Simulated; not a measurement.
# Magnetic state of ZnCu from several starts

Does ZnCu prefer parallel or opposed moments?

Method: PBE; plane-wave spin-polarised DFT, collinear, PAW, self-consistent single point; PAW set soft_1.

Report form: the programs' logs are mostly left out.

## Step 1: Starting point

The structure is cubic, space group Pm-3m (No. 221). Conventional cell: a = 2.945 Å, b = 2.945 Å, c = 2.945 Å, α = 90.00°, β = 90.00°, γ = 90.00°. Nearest to Zn lie 8 Cu at 2.55 Å. Cu has 8 Zn at 2.55 Å nearest. Farther neighbours are not listed.

## Step 2: Start 1: ferro +

The first start has every moment pointing the same way.

File input.yaml:

```yaml
crystal:
  lattice:
    - [2.945, 0.0, 0.0]
    - [0.0, 2.945, 0.0]
    - [0.0, 0.0, 2.945]
  atoms:
    - { symbol: Zn, position: [0.5, 0.5, 0.5] }
    - { symbol: Cu, position: [0.0, 0.0, 0.0], spin: 0.5 }
magnetization:
  spin_polarized: true
kpoints:
  mp_grid: { grid: [10, 10, 10] }
hamiltonian:
  xc: pbe
  pseudopotentials: { kind: paw, paw: { folder: soft_1 } }
scf:
  occupations: { method: fermi_dirac, width: 0.05 }
  lower_state_search: "off"
checkpoint:
  write: ground.run
  compress: false
  write_wavefunctions: false
  write_every: 100000
```

Command:

```console
dft run input.yaml --threads 4 --pin off --max-ram 8192MiB --backend cpu --events-out ev --progress --plain --runs-dir out
```

Run time: 8.8 s. Hardware: 4 threads of Intel Xeon Platinum 8488C (Sapphire Rapids), shared host; peak memory 0.38 GiB.

The site moment vanishes on all atoms.

The run ends non-magnetic by the rule used here (no moment over 0.15 μB; the largest is 0.000).

## Step 3: Run 2 (antiferro q=(1/2,1/2,1/2) +−)

Wavevectors q are in fractions of the reciprocal vectors of the first cell as typed.

Opposed moments come next; the k mesh has the same density, so that energies compare.

This order needs a doubled cell of 4 atoms.

input.yaml, the sections that differ from step 2:

```yaml
crystal:
  lattice:
    - [5.89, 0.0, 0.0]
    - [2.945, 2.945, 0.0]
    - [2.945, 0.0, 2.945]
  atoms:
    - { symbol: Zn, position: [0.75, 0.5, 0.5] }
    - { symbol: Zn, position: [0.25, 0.5, 0.5] }
    - { symbol: Cu, position: [0.0, 0.0, 0.0], spin: 0.5 }
    - { symbol: Cu, position: [0.5, 0.0, 0.0], spin: -0.5 }
kpoints:
  mp_grid: { grid: [5, 10, 10] }
output:
  write_density: true
  write_potential: true
  elf: true
  volumetric_format: npy
# magnetization, hamiltonian, scf, checkpoint: as in step 2
```

Run time: 1.8 s. Hardware: 4 threads; peak memory 0.5 GiB.

The site moment vanishes on all atoms.

The run ends non-magnetic by the rule used here (no moment over 0.15 μB; the largest is 0.000).

## Step 4: Run 3 (antiferro q=(0,0,1/2) +−)

A self-consistent run from these starting moments shows which magnetic state they lead to.

This order needs a doubled cell of 4 atoms.

This run holds the same structure in another cell (a 5.890 → 2.945 Å, b 4.165 → 2.945 Å, c 4.165 → 5.890 Å, α 60.0 → 90.0°, β 45.0 → 90.0°, γ 45.0 → 90.0°).

input.yaml, the sections that differ from step 3:

```yaml
crystal:
  lattice:
    - [2.945, 0.0, 0.0]
    - [0.0, 2.945, 0.0]
    - [0.0, 0.0, 5.89]
  atoms:
    - { symbol: Zn, position: [0.5, 0.5, 0.25] }
    - { symbol: Zn, position: [0.5, 0.5, 0.75] }
    - { symbol: Cu, position: [0.0, 0.0, 0.0], spin: 0.5 }
    - { symbol: Cu, position: [0.0, 0.0, 0.5], spin: -0.5 }
kpoints:
  mp_grid: { grid: [10, 10, 5] }
# magnetization, hamiltonian, scf, checkpoint: as in step 3
# output: removed
```

Wall time 3.2 s (4 threads); peak memory 0.54 GiB; 11 s of CPU time.

The site moment vanishes on all atoms.

The run ends non-magnetic by the rule used here (no moment over 0.15 μB; the largest is 0.000).

## Step 5: Start 4: antiferro q=(0,1/2,1/2) +−

The density is converged from the given moments; the state reached depends on that start.

This order needs a doubled cell of 4 atoms.

This run holds the same structure in another cell (b 2.945 → 5.890 Å, c 5.890 → 4.165 Å, α 90.0 → 45.0°).

input.yaml, the sections that differ from step 4:

```yaml
crystal:
  lattice:
    - [2.945, 0.0, 0.0]
    - [0.0, 5.89, 0.0]
    - [0.0, 2.945, 2.945]
  atoms:
    - { symbol: Zn, position: [0.5, 0.0, 0.5] }
    - { symbol: Zn, position: [0.5, 0.5, 0.5] }
    - { symbol: Cu, position: [0.0, 0.0, 0.0], spin: 0.5 }
    - { symbol: Cu, position: [0.0, 0.5, 0.0], spin: -0.5 }
kpoints:
  mp_grid: { grid: [10, 5, 10] }
# magnetization, hamiltonian, scf, checkpoint: as in step 4
```

Run time: 4 s. Hardware: 4 threads; peak memory 0.56 GiB; 14 s of CPU time.

The run ends non-magnetic by the rule used here (no moment over 0.15 μB; the largest is 0.000).

## Step 6: Results

- lowest state found: non-magnetic
- starts that kept a moment: 0 of 4

**Reading.** None of the 4 starts keeps a moment, so these runs find no magnetism at this level; orders in larger cells may still exist. The runs' energies spread over under 0.001 meV an atom.

**Limits.** Only free energies at a smearing of 0.05 eV are compared; with states at the Fermi level the differences shift at zero width. Only 1 distinct collinear end states were compared; further patterns, canted and longer-period orders are not in the ranking. The cell is a database entry; whether it is the phase that this substance takes at low temperature was not checked, so the results belong to this structure alone. The program's own search for lower states was off in the run that this rests on.

[Logs and program files are shortened in this print: banners, set-up blocks, solver, clock and traceback lines can be left out without a mark of their own.]

[Logs are printed without paths, hosts, clocks, repeated set-up lines and the standing remarks that a program may print on its own settings, such as how far it seeks lower states.]

[Hosts, paths, dates, database ids (printed as entryN), source tags and the programs' standing remarks are cut or masked in the printed files.]

[Where a cell is said to come from a database of computed structures, the database is the Materials Project.]
